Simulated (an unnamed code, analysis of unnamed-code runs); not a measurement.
## V_Ga (−1) in a 80-atom cell of Ga2O3 (R-3c)

One charge state (−1) of a vacancy in Ga2O3 (R-3c), run in a cell of 80 host atoms with 1 Ga taken out.

Method: plane-wave PAW DFT, PBE; relaxation and single points of a defect supercell at fixed charge in a uniform background, in the unnamed code.

### Step 1. The structure

The cell holds 79 atoms: 31 Ga and 48 O. Its edges and angles: a = 10.798 Å, b = 10.798 Å, c = 10.798 Å, α = 55.9°, β = 55.9°, γ = 55.9°. It derives from Ga2O3 (space group R-3c). Nearest the centre at fractional (0.572, 0.572, 0.572): O35 at 1.95 Å, O66 at 1.95 Å, O57 at 1.95 Å, O39 at 2.10 Å, O68 at 2.10 Å, O60 at 2.10 Å, Ga73 at 2.88 Å, Ga11 at 2.98 Å. The cell carries charge −1.

As a file:

```xyz
79
Lattice="5.0580 2.9202 9.0826 -5.0580 2.9202 9.0826 0.0000 -5.8404 9.0826" Properties=species:S:1:pos:R:3 pbc="T T T"
Ga    0.0000    0.0000   11.6599
Ga    0.0000    0.0000    8.7760
Ga    0.0000    0.0000    1.9640
Ga    0.0000    0.0000    4.8480
O     0.7665    1.5925    5.6766
O     0.9959   -1.4601    5.6766
O    -1.7624   -0.1324    5.6766
O    -0.7665   -1.5925    7.9473
O     1.7624    0.1324    7.9473
O    -0.9959    1.4601    7.9473
Ga    0.0000   -2.9202   16.2012
Ga    0.0000   -2.9202   13.3173
Ga    0.0000   -2.9202    6.5053
Ga    0.0000   -2.9202    9.3893
O     0.7665   -1.3277   10.2179
O     0.9959   -4.3803   10.2179
O    -1.7624   -3.0526   10.2179
O    -0.7665   -4.5127   12.4886
O     1.7624   -2.7878   12.4886
O    -0.9959   -1.4601   12.4886
Ga   -2.5290    1.4601   16.2012
Ga   -2.5290    1.4601   13.3173
Ga   -2.5290    1.4601    6.5053
Ga   -2.5290    1.4601    9.3893
O    -1.7624    3.0526   10.2179
O    -1.5331    0.0000   10.2179
O    -4.2914    1.3277   10.2179
O    -3.2955   -0.1324   12.4886
O    -0.7665    1.5925   12.4886
O    -3.5249    2.9202   12.4886
Ga   -2.5290   -1.4601   20.7425
Ga   -2.5290   -1.4601   17.8586
Ga   -2.5290   -1.4601   11.0466
Ga   -2.5290   -1.4601   13.9306
O    -1.7624    0.1324   14.7593
O    -1.5331   -2.9202   14.7593
O    -4.2914   -1.5925   14.7593
O    -3.2955   -3.0526   17.0299
O    -0.7665   -1.3277   17.0299
O    -3.5249    0.0000   17.0299
Ga    2.5290    1.4601   16.2012
Ga    2.5290    1.4601   13.3173
Ga    2.5290    1.4601    6.5053
Ga    2.5290    1.4601    9.3893
O     3.2955    3.0526   10.2179
O     3.5249    0.0000   10.2179
O     0.7665    1.3277   10.2179
O     1.7624   -0.1324   12.4886
O     4.2914    1.5925   12.4886
O     1.5331    2.9202   12.4886
Ga    2.5290   -1.4601   20.7425
Ga    2.5290   -1.4601   17.8586
Ga    2.5290   -1.4601   11.0466
Ga    2.5290   -1.4601   13.9306
O     3.2955    0.1324   14.7593
O     3.5249   -2.9202   14.7593
O     0.7665   -1.5925   14.7593
O     1.7624   -3.0526   17.0299
O     4.2914   -1.3277   17.0299
O     1.5331    0.0000   17.0299
Ga    0.0000    2.9202   20.7425
Ga    0.0000    2.9202   17.8586
Ga    0.0000    2.9202   11.0466
Ga    0.0000    2.9202   13.9306
O     0.7665    4.5127   14.7593
O     0.9959    1.4601   14.7593
O    -1.7624    2.7878   14.7593
O    -0.7665    1.3277   17.0299
O     1.7624    3.0526   17.0299
O    -0.9959    4.3803   17.0299
Ga    0.0000    0.0000   25.2838
Ga    0.0000    0.0000   22.3999
Ga    0.0000    0.0000   18.4719
O     0.7665    1.5925   19.3006
O     0.9959   -1.4601   19.3006
O    -1.7624   -0.1324   19.3006
O    -0.7665   -1.5925   21.5712
O     1.7624    0.1324   21.5712
O    -0.9959    1.4601   21.5712
```

The host's dielectric constants go in as inputs: (4.48, 4.48, 4.34) for the electrons alone, (13.08, 13.08, 18.82) with the ions, from a response run on this crystal (DFPT, PBEsol) at that run's own cell.

The cell's shortest repeat is 10.1 Å.

The total moment is held at 2 μB.

### Step 2. Relaxation, PBE

Random displacements of about 0.05 Å break the site symmetry at the start, so that the relaxation can reach a distorted minimum if there is one. Forces are taken at the zone centre alone. The cell holds 1 electron more than the neutral one, with a uniform background that keeps it neutral on the whole. The moment is locked at 2 μB to get this spin state; other moments, where tried, are runs of their own.

Input file qm1_M2.relax_smeared/input.yaml:

```yaml
crystal:
  lattice:
    - [2.52897545, 1.46010467, 4.54130801]
    - [-2.52897545, 1.46010467, 4.54130801]
    - [0.0, -2.92020929, 4.54130802]
  atoms:
    - { symbol: Ga, position: [0.85584135, 0.85584135, 0.85584135] }
    - { symbol: Ga, position: [0.64415865, 0.64415865, 0.64415865] }
    - { symbol: Ga, position: [0.14415865, 0.14415865, 0.14415865] }
    - { symbol: Ga, position: [0.35584135, 0.35584135, 0.35584135] }
    - { symbol: O, position: [0.75, 0.44690031, 0.05309969] }
    - { symbol: O, position: [0.44690031, 0.05309969, 0.75] }
    - { symbol: O, position: [0.05309969, 0.75, 0.44690031] }
    - { symbol: O, position: [0.25, 0.55309969, 0.94690031] }
    - { symbol: O, position: [0.94690031, 0.25, 0.55309969] }
    - { symbol: O, position: [0.55309969, 0.94690031, 0.25] }
  supercell: [2, 2, 2]
  defects: [{ vacancy: 72 }]
total_charge: -1
basis:
  ecutwfc: 420
  xc_grid: 2
hamiltonian:
  xc: pbe
  pseudopotentials: { kind: paw, paw: { folder: soft_1 } }
kpoints:
  mp_grid: { grid: [1, 1, 1] }
magnetization:
  spin_polarized: true
  initial_magnetization: 2
  spin_locking: { lock_magnetization: hard }
scf:
  occupations: { method: fermi_dirac, width: 0.01 }
  max_iter: 80
output:
  forces: true
  charged_corrections:
    epsilon: [4.48, 4.48, 4.34]
    static_epsilon: [13.08, 13.08, 18.82]
relax:
  f_tol: 0.01
  max_steps: 80
  random_displacement: { amplitude: 0.05, seed: 4984 }
checkpoint:
  write: "../qm1_M2.relax_smeared.run"
  compress: false
  write_wavefunctions: true
  write_every: 100000
```

On the command line:

```sh
dft run input.yaml --threads 4 --pin off --max-ram 11304MiB --backend cpu --events-out ev --progress --plain --runs-dir out
```

Numbers of over 12 decimals in the logs are rounded to 6 here.

Log:

```text
[... repeated set-up lines and file paths are left out, and long positions are rounded to six places ...]
Engine: dft, aarch64-unknown-linux-gnu
Pseudopotentials: kind: paw
Pseudopotential: Ga, paw, valence charge 13, recommended cutoff 420 eV (normal), soft_1/Ga.paw
Pseudopotential: O, paw, valence charge 6, recommended cutoff 420 eV (normal), soft_1/O.paw
Functional definition: PBE
  parameter kappa = 0.804
  parameter beta = 0.066725
  exchange = pbe_x(kappa = kappa, mu = beta*pi^2/3)
  correlation = pbe_c(beta = beta)
Crystal: 79 atoms, lattice volume = 804.916 Å³
Basis set: ecut = 420 eV, 15679 PW (Γ), exchange–correlation on 150×150×150 points (8 copies of the dense FFT grid, shifted against one another)
Bands: 426, of which v1, the nominal top of the filled ones, is band 346 counted from 1 (345 counted from 0)
Symmetry: 1 space group operations
k-points: 1
Non-local potential: Ga, projectors of the file, l = 0: 2, l = 1: 2, l = 2: 3, l = 3: 1
Non-local potential: O, projectors of the file, l = 0: 2, l = 1: 2, l = 2: 1
PAW form: soft (Blöchl's): semilocal exchange-correlation on the pseudo side does not see the compensation charge
PAW one-centre angular grid: Ga, 590 points (default); XC on 64 Gauss nodes
PAW one-centre angular grid: O, 110 points (default); XC on 64 Gauss nodes
Initial density: superposition of atomic densities (chi_scale 0.1, normalization cell, long waves kept (reshape's long-wave potential 0.44 eV rms))
Starting moments: Σ|m| = 2 μB on 79 of 79 sites
Initial wavefunctions: pseudopotential atomic-orbital guess
Functional: x = pbe(κ = 0.804, μ = 0.219515), c = pbe(β = 0.066725)
SCF iter   1: F=—  HF=-144530.120918 eV  |F-HF|=—  |Δ(HF+E_count)|=         —  Δρ=6.42e-2 (↑5.62e-2 ↓6.42e-2)  dr2=5.32e1  dr2_m=1.16e0  M=2.000 μB ∫|m|=2.120 μB  β_m=0.30  ethr=3.10e-3  ⟨swp⟩=5.0  Hψ=2694  notcnv=0  defer=74
preconditioner: auto → Resta (q_TF=auto, 2.660 Å⁻¹)  ε∞=4.5  [insulator: Δε(μ)=0.212 eV  Ē_g=18.510 eV  σ=0.010 eV  W_gap=1.00  n_scr=276 (ndim 8)  ℏωp=34.4 eV  f_vac=0.003  D(μ)=0.01/eV (n_scr^D=0)  ε∞_Penn≈4.5]
spin=Collinear: Resta preconditioning applied to the charge; magnetization (m = ρ↑ − ρ↓) channel mixes plain (no charge-response kernel on spin).
SCF iter   2: F=—  HF=-144521.974721 eV  |F-HF|=—  |Δ(HF+E_count)|=    8.15e0  Δρ=4.66e-2 (↑3.81e-2 ↓4.66e-2)  dr2=2.89e1  dr2_m=1.02e0  M=2.000 μB ∫|m|=2.144 μB  β_m=0.49  ethr=3.10e-3  ⟨swp⟩=3.0  Hψ=1594  notcnv=0  defer=148
SCF iter   3: F=—  HF=-144518.605730 eV  |F-HF|=—  |Δ(HF+E_count)|=    3.37e0  Δρ=3.56e-2 (↑2.14e-2 ↓3.56e-2)  dr2=1.81e1  dr2_m=1.02e0  M=2.000 μB ∫|m|=2.227 μB  β_m=0.55  ethr=3.10e-3  ⟨swp⟩=2.0  Hψ=1455  notcnv=0  defer=148
SCF iter   4: F=—  HF=-144515.122006 eV  |F-HF|=—  |Δ(HF+E_count)|=    3.48e0  Δρ=2.10e-2 (↑5.35e-3 ↓2.10e-2)  dr2=5.36e0  dr2_m=7.48e-1  M=2.000 μB ∫|m|=2.270 μB  β_m=0.57  ethr=2.61e-3  ⟨swp⟩=2.0  Hψ=1463  notcnv=0  defer=150
SCF iter   5: F=—  HF=-144514.917643 eV  |F-HF|=—  |Δ(HF+E_count)|=   2.04e-1  Δρ=1.78e-2 (↑2.97e-3 ↓1.78e-2)  dr2=4.12e0  dr2_m=5.26e-1  M=2.000 μB ∫|m|=2.259 μB  β_m=0.48  ethr=7.75e-4  ⟨swp⟩=2.0  Hψ=1453  notcnv=0  defer=150
SCF iter   6: F=—  HF=-144514.744839 eV  |F-HF|=—  |Δ(HF+E_count)|=   1.73e-1  Δρ=1.13e-2 (↑2.17e-3 ↓1.13e-2)  dr2=1.45e0  dr2_m=2.44e-1  M=2.000 μB ∫|m|=2.236 μB  β_m=0.59  ethr=5.95e-4  ⟨swp⟩=2.0  Hψ=1151  notcnv=0  defer=150
SCF iter   7: F=—  HF=-144514.805598 eV  |F-HF|=—  |Δ(HF+E_count)|=   6.08e-2  Δρ=1.26e-2 (↑1.53e-3 ↓1.26e-2)  dr2=1.88e0  dr2_m=2.64e-1  M=2.000 μB ∫|m|=2.230 μB  β_m=0.46  ethr=2.10e-4  ⟨swp⟩=2.0  Hψ=1450  notcnv=0  defer=150
SCF iter   8: F=—  HF=-144514.792623 eV  |F-HF|=—  |Δ(HF+E_count)|=   1.30e-2  Δρ=1.02e-2 (↑8.62e-4 ↓1.02e-2)  dr2=1.18e0  dr2_m=1.84e-1  M=2.000 μB ∫|m|=2.237 μB  β_m=0.40  ethr=2.10e-4  ⟨swp⟩=2.0  Hψ=719  notcnv=0  defer=150
SCF iter   9: F=—  HF=-144514.767325 eV  |F-HF|=—  |Δ(HF+E_count)|=   2.53e-2  Δρ=1.95e-3 (↑5.51e-4 ↓1.95e-3)  dr2=4.40e-2  dr2_m=7.01e-3  M=2.000 μB ∫|m|=2.225 μB  β_m=0.47  ethr=1.71e-4  ⟨swp⟩=1.5  Hψ=704  notcnv=0  defer=150
SCF iter  10: F=—  HF=-144514.781475 eV  |F-HF|=—  |Δ(HF+E_count)|=   1.41e-2  Δρ=6.26e-3 (↑4.59e-4 ↓6.26e-3)  dr2=4.61e-1  dr2_m=6.75e-2  M=2.000 μB ∫|m|=2.234 μB  β_m=0.47  ethr=6.36e-6  ⟨swp⟩=2.5  Hψ=1598  notcnv=0  defer=148
SCF iter  11: F=—  HF=-144514.774066 eV  |F-HF|=—  |Δ(HF+E_count)|=   7.41e-3  Δρ=3.12e-3 (↑1.94e-4 ↓3.12e-3)  dr2=1.10e-1  dr2_m=1.81e-2  M=2.000 μB ∫|m|=2.231 μB  β_m=0.50  ethr=6.36e-6  ⟨swp⟩=2.0  Hψ=1322  notcnv=0  defer=148
SCF iter  12: F=—  HF=-144514.771992 eV  |F-HF|=—  |Δ(HF+E_count)|=   2.07e-3  Δρ=3.54e-4 (↑1.15e-4 ↓3.54e-4)  dr2=1.44e-3  dr2_m=2.37e-4  M=2.000 μB ∫|m|=2.231 μB  β_m=0.51  ethr=6.36e-6  ⟨swp⟩=2.0  Hψ=733  notcnv=0  defer=148
SCF iter  13: F=—  HF=-144514.772496 eV  |F-HF|=—  |Δ(HF+E_count)|=   5.03e-4  Δρ=1.94e-4 (↑6.84e-5 ↓1.94e-4)  dr2=5.03e-4  dr2_m=5.80e-5  M=2.000 μB ∫|m|=2.232 μB  β_m=0.52  ethr=2.07e-7  ⟨swp⟩=2.0  Hψ=1312  notcnv=0  defer=148
SCF iter  14: F=—  HF=-144514.772564 eV  |F-HF|=—  |Δ(HF+E_count)|=   6.85e-5  Δρ=3.04e-4 (↑5.39e-5 ↓3.04e-4)  dr2=1.15e-3  dr2_m=1.50e-4  M=2.000 μB ∫|m|=2.232 μB  β_m=0.42  ethr=7.27e-8  ⟨swp⟩=2.0  Hψ=1313  notcnv=0  defer=148  recentre
SCF iter  15: F=—  HF=-144514.772546 eV  |F-HF|=—  |Δ(HF+E_count)|=   1.83e-5  Δρ=1.90e-4 (↑2.66e-5 ↓1.90e-4)  dr2=4.42e-4  dr2_m=6.28e-5  M=2.000 μB ∫|m|=2.232 μB  β_m=0.35  ethr=7.27e-8  ⟨swp⟩=2.0  Hψ=1309  notcnv=0  defer=148
SCF iter  16: F=—  HF=-144514.772541 eV  |F-HF|=—  |Δ(HF+E_count)|=   4.87e-6  Δρ=6.85e-5 (↑1.21e-5 ↓6.85e-5)  dr2=5.00e-5  dr2_m=9.34e-6  M=2.000 μB ∫|m|=2.232 μB  β_m=0.42  ethr=6.39e-8  ⟨swp⟩=2.0  Hψ=1016  notcnv=0  defer=148
SCF iter  17: F=—  HF=-144514.772543 eV  |F-HF|=—  |Δ(HF+E_count)|=   2.26e-6  Δρ=2.85e-5 (↑5.76e-6 ↓2.85e-5)  dr2=8.77e-6  dr2_m=1.59e-6  M=2.000 μB ∫|m|=2.232 μB  β_m=0.52  ethr=7.22e-9  ⟨swp⟩=1.5  Hψ=713  notcnv=0  defer=148
SCF iter  18: F=—  HF=-144514.772544 eV  |F-HF|=—  |Δ(HF+E_count)|=   1.15e-6  Δρ=1.18e-5 (↑2.94e-6 ↓1.18e-5)  dr2=1.52e-6  dr2_m=2.85e-7  M=2.000 μB ∫|m|=2.232 μB  β_m=0.66  ethr=3.61e-10  ⟨swp⟩=2.0  Hψ=2234  notcnv=0
SCF iter  19: F=—  HF=-144514.772545 eV  |F-HF|=—  |Δ(HF+E_count)|=   5.53e-7  Δρ=3.25e-5 (↑3.11e-6 ↓3.25e-5)  dr2=1.29e-5  dr2_m=1.75e-6  M=2.000 μB ∫|m|=2.232 μB  β_m=0.40  ethr=2.20e-10  ⟨swp⟩=3.0  Hψ=1926  notcnv=0  recentre
SCF iter  20: F=—  HF=-144514.772545 eV  |F-HF|=—  |Δ(HF+E_count)|=   3.74e-7  Δρ=1.60e-5 (↑1.69e-6 ↓1.60e-5)  dr2=2.89e-6  dr2_m=4.49e-7  M=2.000 μB ∫|m|=2.232 μB  β_m=0.32  ethr=2.20e-10  ⟨swp⟩=2.0  Hψ=1312  notcnv=0  defer=148
[...]
SCF iter   1: F=—  HF=-144517.788938 eV  |F-HF|=—  |Δ(HF+E_count)|=         —  Δρ=1.85e-4 (↑1.58e-4 ↓1.85e-4)  dr2=3.20e-4  dr2_m=1.76e-5  M=2.000 μB ∫|m|=2.243 μB  β_m=0.30  ethr=1.34e-6  ⟨swp⟩=4.5  Hψ=2009  notcnv=0  defer=140
SCF iter   2: F=—  HF=-144517.788888 eV  |F-HF|=—  |Δ(HF+E_count)|=   4.99e-5  Δρ=1.31e-4 (↑1.10e-4 ↓1.31e-4)  dr2=1.71e-4  dr2_m=9.10e-6  M=2.000 μB ∫|m|=2.243 μB  β_m=0.47  ethr=4.63e-8  ⟨swp⟩=1.0  Hψ=980  notcnv=0  defer=140
SCF iter   3: F=—  HF=-144517.788883 eV  |F-HF|=—  |Δ(HF+E_count)|=   5.67e-6  Δρ=1.54e-4 (↑5.90e-5 ↓1.54e-4)  dr2=2.85e-4  dr2_m=3.36e-5  M=2.000 μB ∫|m|=2.243 μB  β_m=0.46  ethr=2.47e-8  ⟨swp⟩=2.0  Hψ=1196  notcnv=0  defer=140
SCF iter   4: F=—  HF=-144517.788857 eV  |F-HF|=—  |Δ(HF+E_count)|=   2.63e-5  Δρ=2.03e-5 (↑9.63e-6 ↓2.03e-5)  dr2=6.08e-6  dr2_m=5.48e-7  M=2.000 μB ∫|m|=2.243 μB  β_m=0.47  ethr=2.47e-8  ⟨swp⟩=2.0  Hψ=1307  notcnv=0  defer=140
SCF iter   5: F=—  HF=-144517.789147 eV  |F-HF|=—  |Δ(HF+E_count)|=   2.90e-4  Δρ=1.53e-5 (↑6.65e-6 ↓1.53e-5)  dr2=3.66e-6  dr2_m=3.00e-7  M=2.000 μB ∫|m|=2.243 μB  β_m=0.54  ethr=8.78e-10  ⟨swp⟩=2.0  Hψ=1393  notcnv=0  defer=140
SCF iter   6: F=—  HF=-144517.789148 eV  |F-HF|=—  |Δ(HF+E_count)|=   1.01e-6  Δρ=2.24e-5 (↑5.60e-6 ↓2.24e-5)  dr2=7.00e-6  dr2_m=7.19e-7  M=2.000 μB ∫|m|=2.243 μB  β_m=0.44  ethr=5.29e-10  ⟨swp⟩=2.0  Hψ=1352  notcnv=0  defer=140
SCF iter   7: F=—  HF=-144517.789148 eV  |F-HF|=—  |Δ(HF+E_count)|=   1.74e-7  Δρ=1.18e-5 (↑3.63e-6 ↓1.18e-5)  dr2=2.04e-6  dr2_m=1.97e-7  M=2.000 μB ∫|m|=2.243 μB  β_m=0.45  ethr=5.29e-10  ⟨swp⟩=2.0  Hψ=778  notcnv=0  defer=140
SCF iter   8: F=—  HF=-144517.789147 eV  |F-HF|=—  |Δ(HF+E_count)|=   6.15e-8  Δρ=4.47e-6 (↑1.30e-6 ↓4.47e-6)  dr2=2.91e-7  dr2_m=2.88e-8  M=2.000 μB ∫|m|=2.243 μB  β_m=0.44  ethr=2.94e-10  ⟨swp⟩=2.0  Hψ=717  notcnv=0  defer=140
iter 9 did not close the SCF: its close was put off for a magnetic moment that had not settled (scf_convergence_deferred on its scf_iter line)
SCF iter   9: F=-144517.789147 eV  HF=-144517.789147 eV  |F-HF|=3.70e-8  |Δ(HF+E_count)|=   1.16e-8  Δρ=1.96e-6 (↑6.02e-7 ↓1.96e-6)  dr2=5.79e-8  dr2_m=5.49e-9  M=2.000 μB ∫|m|=2.243 μB  β_m=0.41  ethr=1.45e-11  ⟨swp⟩=2.0  Hψ=2220  notcnv=0
SCF iter  10: F=-144517.789147 eV  HF=-144517.789147 eV  |F-HF|=2.42e-9  |Δ(HF+E_count)|=  4.37e-10  Δρ=4.34e-7 (↑3.59e-7 ↓4.34e-7)  dr2=5.36e-9  dr2_m=1.46e-10  M=2.000 μB ∫|m|=2.243 μB  ethr=8.37e-12  ⟨swp⟩=1.0  Hψ=1572  notcnv=0
SCF 8 converged in 10 iterations: F = -144517.789147 eV  dr2 = 5.36e-9
relax step   8: F+E_penalty+E_count = -144517.78914748 eV  Δ(F+E_penalty+E_count) = -1.153e-4 eV  max|allowed force component| = 6.142e-3 eV/Å  Δτ_max = 0.0020 Å  (10 SCF iters, accepted)
NSCF: frozen V_eff on 1 k-points
the band table was solved once a step of the walk had ended and its energy, with any forces and stress, was formed, with the checks that follow a solve (3013 applications of the Hamiltonian). They found nothing against the state; [...]
SCF converged after 10 iterations
Stability checked in part: among states of this total moment the steps that led to this state did not find it unstable. No probe was made; neither looks for a lower state of another moment (fixed_total_moment; see scf.lower_state_search)
Magnetization: 2.0000 μB (347.0000 up, 345.0000 down)
Absolute magnetization: 2.2412 μB (∫|ρ↑−ρ↓|, with the PAW one-centre terms)
Spin contamination: 0.0063 ħ² per cell (⟨S²⟩ above its minimum at these occupations)
Per-site moments (μB) at R_I (Å): [(-9.552758365439876e-5, 0.804244), (2.4087735467200293e-5, 0.803361), (-3.348659074393638e-5, 0.800610), [... 76 left out ...]
Free energy (F): -144517.789147 eV
Harris-Foulkes:  -144517.789147 eV  (|F-HF|=2.42e-9)
Internal energy: -144517.789096 eV  (E = F + TS)
E sigma→0 (E₀):  -144517.789122 eV
Entropy (-TS):   -0.000051 eV (-0.001 meV/atom)
Fermi energy:    8.509265 (↑ 9.521029, ↓ 8.509265) eV
--- Per-component energies (eV) ---
  E_band       = -539.038503
  E_kinetic    = 11583.461133
  E_local      = -53165.995872  (includes V_loc(G=0)·N_el)
  E_nonlocal   = -159.087534
  E_hartree    = 31272.230008
  E_xc         = -5352.692256
  E_vxc        = -6074.041341  (∫ρ·V_xc dr)
  E_paw        = -69877.712317  (= ΣΔE_a)
  E_vpaw       = -15267.867481  (= ΣTr[D̂ρ^β])
  E_aug_tail   = 0.030408  (compensation charges beyond the density's cutoff)
  E_ewald      = -58818.022666
  E_smearing   = -0.000051  (= −TS)
  E_closure    = -0.000000  (closes the sum)
  E_deformation_potential = -17.513976  (in the stress; not in F)
  Σ components = -144517.789147   (vs F -144517.789147, Δ=0.00e0)
--- Forces (eV/Å), atoms counted from 1 ---
  atom   1  Ga    -0.00102761    -0.00006221     0.00042230
  atom   2  Ga    -0.00126577     0.00018035     0.00188421
  [... 8 atoms left out ...]
  atom  11  Ga    -0.00433760     0.00128019     0.00230182
  [... 9 atoms left out ...]
  atom  21  Ga    -0.00044120     0.00071101    -0.00023756
  [... 13 atoms left out ...]
  atom  35  O     -0.00028417     0.00130662    -0.00172186
  [... 3 atoms left out ...]
  atom  39  O      0.00138150    -0.00060466     0.00043756
  [... 1 atom left out ...]
  atom  41  Ga    -0.00071982    -0.00409815     0.00614148
  [... 15 atoms left out ...]
  atom  57  O     -0.00069988     0.00137652     0.00062731
  [... 2 atoms left out ...]
  atom  60  O      0.00033882     0.00148327    -0.00028769
  [... 5 atoms left out ...]
  atom  66  O     -0.00140800    -0.00111026    -0.00078491
  [... 1 atom left out ...]
  atom  68  O     -0.00145079    -0.00124196    -0.00130074
  [... 4 atoms left out ...]
  atom  73  Ga     0.00268601    -0.00047449    -0.00192543
  [... 6 atoms left out ...]
  max |Σ_I F_I| component: 6.53e-5 eV/Å
--- Charged-cell corrections in eV (Makov–Payne, q = -1.000 e, ε = [13.080, 13.080, 18.820]) ---
  F (periodic)     = -144517.789147  (uncorrected; the corrections below are reported, never added to it)
  E_corr1          = +0.151250  (monopole, q²α_M/2ε̄L, of the cell on which ε is isotropic)
  F Makov-Payne    = -144517.637897  (F + E_corr1; no measured alignment; for a localised charge, not one spread in a band: unchecked)
  no potential alignment in this run, which stands beside a crystal: run the host's input off dft write-host-input, and read the two finished runs by dft place-levels (neither reads a slab, a wire or a sheet, whose cell leaves a vacuum)
--- Band table (eV) ---
  k-point 0 ↑: bands = ["-10.4799", "-9.7124", "-9.6922", "-9.6919", [... 418 left out ...] "19.9112", "20.0409", "20.0413", "20.1077"]
  k-point 0 ↓: bands = ["-10.4372", "-9.6831", "-9.6300", "-9.6050", [... 418 left out ...] "19.9286", "20.0549", "20.0553", "20.1174"]
--- Relaxed structure (8 steps of the walk, 8 accepted, 0 SCFs on fresh bases) ---
  F+E_penalty+E_count = -144517.78914748 eV   max|allowed force component| = 6.142e-3 eV/Å
  atoms:
    - { symbol: Ga, position: [0.428250, 0.427217, 0.428310] }
    - { symbol: Ga, position: [0.321062, 0.320052, 0.321135] }
    [... 8 atoms left out ...]
    - { symbol: Ga, position: [0.432703, 0.437976, 0.913847] }
    [... 9 atoms left out ...]
    - { symbol: Ga, position: [0.439046, 0.912748, 0.432770] }
    [... 13 atoms left out ...]
    - { symbol: O, position: [0.358230, 0.741240, 0.520224] }
    [... 3 atoms left out ...]
    - { symbol: O, position: [0.467282, 0.632479, 0.787172] }
    [... 1 atom left out ...]
    - { symbol: Ga, position: [0.913766, 0.431675, 0.439055] }
    [... 15 atoms left out ...]
    - { symbol: O, position: [0.520117, 0.357201, 0.742333] }
    [... 2 atoms left out ...]
    - { symbol: O, position: [0.787121, 0.466274, 0.633555] }
    [... 5 atoms left out ...]
    - { symbol: O, position: [0.742251, 0.519097, 0.358309] }
    [... 1 atom left out ...]
    - { symbol: O, position: [0.633512, 0.786103, 0.467361] }
    [... 4 atoms left out ...]
    - { symbol: Ga, position: [0.670749, 0.669747, 0.670818] }
    [... 6 atoms left out ...]
```

Wall time 4 min (4 threads of Arm Neoverse V1, shared host); peak memory 2.3 GiB.

Step by step:

```tsv
step	energy less that of the first step (eV)	largest force component (eV/Å)
1	0.0000	2.8768
2	-2.1130	1.6566
3	-2.9757	0.1895
4	-2.9920	0.1229
5	-3.0034	0.1419
6	-3.0157	0.0457
7	-3.0165	0.0177
8	-3.0166	0.0061
```

The atoms that moved most (Å, from the sites as typed, ahead of the random displacement, the mean shift of all atoms taken out):

```tsv
atom	dx	dy	dz	length
Ga73	0.000	0.000	-0.203	0.203
O57	0.052	-0.178	-0.047	0.191
O66	0.128	0.134	-0.047	0.191
O35	-0.180	0.043	-0.047	0.191
O68	-0.010	0.092	0.110	0.144
O60	0.085	-0.037	0.110	0.143
O39	-0.074	-0.055	0.110	0.143
Ga21	0.128	-0.037	0.008	0.133
```

The largest force component ends at 0.0061 eV/Å, within the tolerance of 0.01 eV/Å. The energy fell by 3.02 eV, counted from the randomly displaced start.

The atoms nearest to the centre after the run:

```tsv
atom	distance (Å)
O35	2.133
O66	2.139
O57	2.143
O68	2.237
O39	2.241
O60	2.245
Ga73	2.680
Ga21	2.853
Ga41	2.862
Ga11	2.863
```

[end of part 1 of 2]

[Logs are printed without paths, hosts, clocks, repeated set-up lines and the standing remarks that a program may print on its own settings, such as how far it seeks lower states.]

[Hosts, paths, dates, database ids (printed as entryN), source tags and the programs' standing remarks are cut or masked in the printed files.]

[A defect's name tells the site on which it was built; relaxed atoms can leave that site.]

[For some hosts the program warned that the k-mesh of the response run may be too coarse for force constants and the static dielectric constant; such warnings are not shown here.]
